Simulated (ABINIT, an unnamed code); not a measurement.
## BAs (F-43m): elastic constants by linear response

Wanted: the second derivatives of the energy of BAs (F-43m) by strain, field and displacement.

Main program and level: ABINIT 10.8.3; DFT LDA, scalar-relativistic, plane waves, PseudoDojo norm-conserving pseudopotentials.

### 1. The structure

Symmetry: F-43m, No. 216, cubic system. Conventional cell: a = 4.777 Å, b = 4.777 Å, c = 4.777 Å, α = 90.00°, β = 90.00°, γ = 90.00°. Nearest to B lie 4 As at 2.07 Å. Nearest to As lie 4 B at 2.07 Å. Farther neighbours are not listed.

As a file:

```cif
data_structure
_symmetry_space_group_name_H-M 'F-43m'
_symmetry_Int_Tables_number 216
_cell_length_a 4.7770
_cell_length_b 4.7770
_cell_length_c 4.7770
_cell_angle_alpha 90.000
_cell_angle_beta 90.000
_cell_angle_gamma 90.000
_cell_volume 109.01
loop_
_atom_site_label
_atom_site_type_symbol
_atom_site_symmetry_multiplicity
_atom_site_Wyckoff_symbol
_atom_site_fract_x
_atom_site_fract_y
_atom_site_fract_z
_atom_site_occupancy
B1 B 4 a 0.00000 0.00000 0.00000 1
As1 As 4 d 0.25000 0.25000 0.75000 1
```

### 2. A first look

A first run with smearing and empty bands tells whether the crystal has a gap, which decides between fixed occupations and smearing later on.

Input file probe.abi:

```
# ground state
tolvrs 1.0d-08
prtden 1
prtwf 1

# basis, mesh and filling
ecut 47.0
ecutsm 3.0
ngkpt 6 6 6
nshiftk 1
shiftk 0.0 0.0 0.0
istwfk *1
occopt 7
tsmear 0.005
nband 15
nstep 100
diemac 9.0
prtebands 0
prtgsr 0
useylm 1

# cell and atoms
acell 6.383209678 6.383209678 6.383209678
rprim 
    -0.7071067812 0.0 0.7071067812
    0.0 0.7071067812 0.7071067812
    -0.7071067812 0.7071067812 0.0
ntypat 2
znucl 5 33
natom 2
typat 1 2
xred 
    0.0 0.0 0.0
    0.25 0.25 0.25
pp_dirpath "./pseudo"
pseudos "B.upf, As.upf"
```

Started as:

```
$ OMP_NUM_THREADS=1 mpirun -n 8 abinit probe.abi > probe.log
```

Numbers of over 12 decimals in the logs are rounded to 6 here.

probe.abo, the main output file:

```text
[banners, grids, parts of the stress and lines that vanish by symmetry left out]
- input  file    -> probe.abi
- output file    -> probe.abo
- root for input  files -> probei
[...]
Symmetries : space group F-4 3 m (#216); Bravais cF (face-center cubic)
[...]
mpw =        2874          nfft =       64000          nkpt =          16
[...]
== DATASET  1 ==================================================================
[...]
cutoff_energies: {ecut:  47.0, pawecutdg:  -1.0, }
[...]
ETOT  1  -108.63585998891    -1.086E+02 8.791E-01 2.143E+02
 ETOT  2  -108.92265254208    -2.868E-01 6.501E-03 8.865E+01
 ETOT  3  -108.93436579473    -1.171E-02 3.859E-03 1.746E-01
 ETOT  4  -108.93438505943    -1.926E-05 1.157E-03 5.097E-03
 ETOT  5  -108.93438596472    -9.053E-07 7.219E-04 1.595E-04
 ETOT  6  -108.93438598131    -1.660E-08 2.153E-04 1.088E-05
 ETOT  7  -108.93438598224    -9.275E-10 1.310E-04 2.244E-07
 ETOT  8  -108.93438598226    -2.137E-11 9.628E-05 6.013E-10
 At SCF step    8       vres2   =  6.01E-10 < tolvrs=  1.00E-08 =>converged.
[...]
sigma(1 1)=  1.32397005E-04  sigma(3 2)=  0.00000000E+00
  sigma(2 2)=  1.32397005E-04  sigma(3 1)=  0.00000000E+00
  sigma(3 3)=  1.32397005E-04  sigma(2 1)=  0.00000000E+00
[...]
convergence: {deltae: -2.137E-11, res2:  6.013E-10, residm:  9.628E-05, diffor: null, }
etotal    :  -1.08934386E+02
[...]
sigma(1 1)=  1.32397005E-04  sigma(3 2)=  0.00000000E+00
  sigma(2 2)=  1.32397005E-04  sigma(3 1)=  0.00000000E+00
  sigma(3 3)=  1.32397005E-04  sigma(2 1)=  0.00000000E+00
[...]
- sigma(1 1)=  3.89525436E+00  sigma(3 2)=  0.00000000E+00
- sigma(2 2)=  3.89525436E+00  sigma(3 1)=  0.00000000E+00
- sigma(3 3)=  3.89525436E+00  sigma(2 1)=  0.00000000E+00
[...]
fcart     -0.0000000000E+00 -0.0000000000E+00 -0.0000000000E+00
           strten      1.3239700465E-04  1.3239700465E-04  1.3239700465E-04
================================================================================

[key lines of the parts left out:]
pressure_GPa:  -3.8953E+00
```

Wall time 4 s (8 MPI ranks of Arm Neoverse V2, shared host).

Read from the output:

* volume per atom: 13.63 Å³
* pressure: -3.895 GPa
* gap on the k-mesh: 1.239 eV

A gap of 1.2 eV opens on this mesh, so the crystal is taken as an insulator.

### 3. Relaxation

The harmonic expansion needs vanishing forces, and a free crystal bears no stress, so cell and atoms are brought to rest. Stress is more sensitive to the basis than forces are: the last 3 Ha under the cutoff are smoothed with ecutsm.

Input file relax.abi:

```
# relaxation
ionmov 2
optcell 2
dilatmx 1.08
ntime 40
tolmxf 1.0d-05
tolvrs 1.0d-14
prtwf 0
prtden 0
chksymtnons 0

# basis, mesh and filling
ecut 47.0
ecutsm 3.0
ngkpt 10 10 10
nshiftk 1
shiftk 0.0 0.0 0.0
istwfk *1
occopt 1
nband 9
nstep 100
diemac 9.0
prtebands 0
prtgsr 0
useylm 1

# cell and atoms
acell 6.383209678 6.383209678 6.383209678
rprim 
    -0.7071067812 0.0 0.7071067812
    0.0 0.7071067812 0.7071067812
    -0.7071067812 0.7071067812 0.0
ntypat 2
znucl 5 33
natom 2
typat 1 2
xred 
    0.0 0.0 0.0
    0.25 0.25 0.25
pp_dirpath "./pseudo"
pseudos "B.upf, As.upf"
```

Started as:

```
$ OMP_NUM_THREADS=1 mpirun -n 8 abinit relax.abi > relax.log
```

relax.abo, the main output file:

```text
[banners, grids, parts of the stress and lines that vanish by symmetry left out]
- input  file    -> relax.abi
- output file    -> relax.abo
- root for input  files -> relaxi
[...]
Symmetries : space group F-4 3 m (#216); Bravais cF (face-center cubic)
[...]
mpw =        3590          nfft =       91125          nkpt =          47
[...]
== DATASET  1 ==================================================================
[...]
cutoff_energies: {ecut:  47.0, pawecutdg:  -1.0, }
[...]
ETOT  1  -106.01971051105    -1.060E+02 2.324E+00 1.868E+03
 ETOT  2  -108.66136537227    -2.642E+00 1.027E-01 3.075E+03
 ETOT  3  -108.90128215229    -2.399E-01 5.948E-03 3.748E+02
 ETOT  4  -108.88099609329     2.029E-02 8.805E-05 6.050E+02
 ETOT  5  -108.93073053611    -4.973E-02 2.338E-03 4.710E+01
[...]
At SCF step   16       vres2   =  4.73E-16 < tolvrs=  1.00E-14 =>converged.
[...]
sigma(1 1)=  1.33452555E-04  sigma(3 2)=  0.00000000E+00
  sigma(2 2)=  1.33452555E-04  sigma(3 1)=  0.00000000E+00
  sigma(3 3)=  1.33452555E-04  sigma(2 1)=  0.00000000E+00
[...]
convergence: {deltae: -3.979E-12, res2:  4.731E-16, residm:  2.284E-18, diffor: null, }
etotal    :  -1.08935077E+02
[...]
ETOT  1  -108.93217439648    -1.089E+02 1.272E+00 4.457E+01
[...]
At SCF step   12       vres2   =  7.65E-16 < tolvrs=  1.00E-14 =>converged.
[...]
sigma(1 1)=  7.86979244E-05  sigma(3 2)=  0.00000000E+00
  sigma(2 2)=  7.86979244E-05  sigma(3 1)=  0.00000000E+00
  sigma(3 3)=  7.86979244E-05  sigma(2 1)=  0.00000000E+00
[...]
convergence: {deltae:  8.583E-12, res2:  7.654E-16, residm:  1.308E-17, diffor: null, }
etotal    :  -1.08935311E+02
[...]
ETOT  1  -108.92942761096    -1.089E+02 7.906E-02 8.632E+01
[...]
At SCF step   12       vres2   =  7.75E-16 < tolvrs=  1.00E-14 =>converged.
[...]
sigma(1 1)= -2.86031080E-06  sigma(3 2)=  0.00000000E+00
  sigma(2 2)= -2.86031080E-06  sigma(3 1)=  0.00000000E+00
  sigma(3 3)= -2.86031080E-06  sigma(2 1)=  0.00000000E+00
[...]
convergence: {deltae: -4.917E-12, res2:  7.752E-16, residm:  2.596E-17, diffor: null, }
etotal    :  -1.08935428E+02
[...]
ETOT  1  -108.93542126051    -1.089E+02 3.904E-09 1.036E-01
[...]
ETOT  8  -108.93542841114    -2.132E-12 1.815E-14 1.859E-12
 ETOT  9  -108.93542841114     9.663E-13 6.271E-16 2.459E-15
 At SCF step    9       vres2   =  2.46E-15 < tolvrs=  1.00E-14 =>converged.
[...]
sigma(1 1)=  5.64483332E-08  sigma(3 2)=  0.00000000E+00
  sigma(2 2)=  5.64483331E-08  sigma(3 1)=  0.00000000E+00
  sigma(3 3)=  5.64483331E-08  sigma(2 1)=  0.00000000E+00
[...]
convergence: {deltae:  9.663E-13, res2:  2.459E-15, residm:  6.271E-16, diffor: null, }
etotal    :  -1.08935428E+02
[...]
At Broyd/MD step   4, gradients are converged :
[...]
sigma(1 1)=  5.64483332E-08  sigma(3 2)=  0.00000000E+00
  sigma(2 2)=  5.64483331E-08  sigma(3 1)=  0.00000000E+00
  sigma(3 3)=  5.64483331E-08  sigma(2 1)=  0.00000000E+00
[...]
- sigma(1 1)=  1.66076730E-03  sigma(3 2)=  0.00000000E+00
- sigma(2 2)=  1.66076730E-03  sigma(3 1)=  0.00000000E+00
- sigma(3 3)=  1.66076730E-03  sigma(2 1)=  0.00000000E+00
[...]
fcart     -0.0000000000E+00 -0.0000000000E+00 -0.0000000000E+00
           strten      5.6448333150E-08  5.6448333147E-08  5.6448333147E-08
================================================================================

[key lines of the parts left out:]
pressure_GPa:  -1.6608E-03
Total energy (etotal) [Ha]= -1.08935428411143E+02
```

The job ended after 34 s (8 MPI ranks).

Step by step:

| step | energy less that of the first step (eV) | largest force (eV/Å) | volume (Å³) |
| --- | --- | --- | --- |
| 1 | 0.0000 | 0.0000 | 27.25 |
| 2 | -0.0064 | 0.0000 | 26.93 |
| 3 | -0.0096 | 0.0000 | 26.48 |
| 4 | -0.0096 | 0.0000 | 26.49 |

| conventional cell, symmetrised | before | after | change |
| --- | --- | --- | --- |
| a (Å) | 4.777 | 4.732 | -0.9 % |
| b (Å) | 4.777 | 4.732 | -0.9 % |
| c (Å) | 4.777 | 4.732 | -0.9 % |
| volume (Å³/atom) | 13.63 | 13.25 | -2.8 % |

The relaxed structure:

```
B As
1.0
    -2.36605    0.00000    2.36605
     0.00000    2.36605    2.36605
    -2.36605    2.36605    0.00000
B As
1 1
Direct
  0.00000 0.00000 0.00000
  0.25000 0.25000 0.25000
```

Numbers from this step:

```yaml
volume_per_atom: 13.25 Å³
pressure: -0.001661 GPa
```

The volume changes by -2.8 % in this run and stands -2.8 % from the first cell.

### 4. Self-consistent run for the response

First-order wavefunctions inherit every error of the ground state, hence the very tight tolvrs. The mesh is shifted off Γ, since shifted meshes converge sums over the zone faster. ecutsm smooths the kinetic energy at the cutoff, which the strain response needs since the basis changes with the cell.

Input file gs.abi:

```
# ground state
tolvrs 1.0d-16
prtden 1
prtwf 1

# basis, mesh and filling
ecut 47.0
ecutsm 3.0
ngkpt 8 8 8
nshiftk 4
shiftk 
    0.5 0.5 0.5
    0.5 0.0 0.0
    0.0 0.5 0.0
    0.0 0.0 0.5
istwfk *1
occopt 1
nband 9
nstep 100
diemac 9.0
prtebands 0
prtgsr 0
useylm 1

# cell and atoms
acell 6.323207134 6.323207134 6.323207134
rprim 
    -0.7071067812 0.0 0.7071067812
    0.0 0.7071067812 0.7071067812
    -0.7071067812 0.7071067812 0.0
ntypat 2
znucl 5 33
natom 2
typat 1 2
xred 
    0.0 0.0 0.0
    0.25 0.25 0.25
pp_dirpath "./pseudo"
pseudos "B.upf, As.upf"
```

Started as:

```
$ OMP_NUM_THREADS=1 mpirun -n 8 abinit gs.abi > gs.log
```

gs.abo, the main output file:

```text
[banners, grids, parts of the stress and lines that vanish by symmetry left out]
- input  file    -> gs.abi
- output file    -> gs.abo
- root for input  files -> gsi
[...]
Symmetries : space group F-4 3 m (#216); Bravais cF (face-center cubic)
[...]
mpw =        2767          nfft =       64000          nkpt =          60
[...]
== DATASET  1 ==================================================================
[...]
cutoff_energies: {ecut:  47.0, pawecutdg:  -1.0, }
[...]
ETOT  1  -105.97143254386    -1.060E+02 1.901E+00 1.203E+03
 ETOT  2  -108.69867523779    -2.727E+00 1.880E-02 1.909E+03
 ETOT  3  -108.90614110264    -2.075E-01 4.410E-03 2.323E+02
 ETOT  4  -108.88327902016     2.286E-02 6.975E-05 4.165E+02
 ETOT  5  -108.93209426092    -4.882E-02 1.653E-03 2.574E+01
[...]
ETOT 16  -108.93544291383    -3.268E-12 2.055E-18 4.785E-15
 ETOT 17  -108.93544291383     1.663E-12 1.693E-19 1.528E-17
 At SCF step   17       vres2   =  1.53E-17 < tolvrs=  1.00E-16 =>converged.
[...]
sigma(1 1)=  2.25567995E-08  sigma(3 2)=  0.00000000E+00
  sigma(2 2)=  2.25567995E-08  sigma(3 1)=  0.00000000E+00
  sigma(3 3)=  2.25567995E-08  sigma(2 1)=  0.00000000E+00
[...]
convergence: {deltae:  1.663E-12, res2:  1.528E-17, residm:  1.693E-19, diffor: null, }
etotal    :  -1.08935443E+02
[...]
sigma(1 1)=  2.25567995E-08  sigma(3 2)=  0.00000000E+00
  sigma(2 2)=  2.25567995E-08  sigma(3 1)=  0.00000000E+00
  sigma(3 3)=  2.25567995E-08  sigma(2 1)=  0.00000000E+00
[...]
- sigma(1 1)=  6.63643953E-04  sigma(3 2)=  0.00000000E+00
- sigma(2 2)=  6.63643953E-04  sigma(3 1)=  0.00000000E+00
- sigma(3 3)=  6.63643953E-04  sigma(2 1)=  0.00000000E+00
[...]
fcart     -0.0000000000E+00 -0.0000000000E+00 -0.0000000000E+00
           strten      2.2556799477E-08  2.2556799477E-08  2.2556799477E-08
================================================================================

[key lines of the parts left out:]
pressure_GPa:  -6.6364E-04
```

Elapsed: 11 s, on 8 MPI ranks.

Read from the output:

| Quantity | Value |
| --- | --- |
| pressure | -6.64e-4 GPa |

The cell stands at -6.6e-4 GPa, close enough for phonons.

### 5. Empty bands

Empty bands on the ground state's density check that the gap assumed so far is there in this cell.

Input file gap.abi:

```
# empty bands on the ground state's density
iscf -2
getden_filepath "gso_DEN"
tolwfr 1.0d-12
nbdbuf 2
prtwf 0

# basis, mesh and filling
ecut 47.0
ecutsm 3.0
ngkpt 12 12 12
nshiftk 1
shiftk 0.0 0.0 0.0
istwfk *1
occopt 1
nband 13
nstep 100
diemac 9.0
prtebands 0
prtgsr 0
useylm 1

# cell and atoms
acell 6.323207134 6.323207134 6.323207134
rprim 
    -0.7071067812 0.0 0.7071067812
    0.0 0.7071067812 0.7071067812
    -0.7071067812 0.7071067812 0.0
ntypat 2
znucl 5 33
natom 2
typat 1 2
xred 
    0.0 0.0 0.0
    0.25 0.25 0.25
pp_dirpath "./pseudo"
pseudos "B.upf, As.upf"
```

Started as:

```
$ OMP_NUM_THREADS=1 mpirun -n 8 abinit gap.abi > gap.log
```

gap.abo, the main output file:

```text
[banners, grids, parts of the stress and lines that vanish by symmetry left out]
- input  file    -> gap.abi
- output file    -> gap.abo
- root for input  files -> gapi
[...]
Symmetries : space group F-4 3 m (#216); Bravais cF (face-center cubic)
[...]
mpw =        2786          nfft =       64000          nkpt =          72
[...]
== DATASET  1 ==================================================================
[...]
cutoff_energies: {ecut:  47.0, pawecutdg:  -1.0, }
[...]
-outvars: echo values of variables after computation
            acell      6.3232071340E+00  6.3232071340E+00  6.3232071340E+00 Bohr
================================================================================
```

The job ended after 7.3 s (8 MPI ranks; 58 s of CPU time).

Read from the output:

* gap on the k-mesh: 1.122 eV

In this cell the gap on the mesh is 1.1 eV, indirect (smallest direct 3.3 eV), so fixed occupations hold.

[end of part 1 of 4]

[Host names and launcher messages were left out of these logs when they were recorded.]

[Logs are printed without paths, hosts, clocks, repeated set-up lines and the standing remarks that a program may print on its own settings, such as how far it seeks lower states.]

[Hosts, paths, dates, database ids (printed as entryN), source tags and the programs' standing remarks are cut or masked in the printed files.]
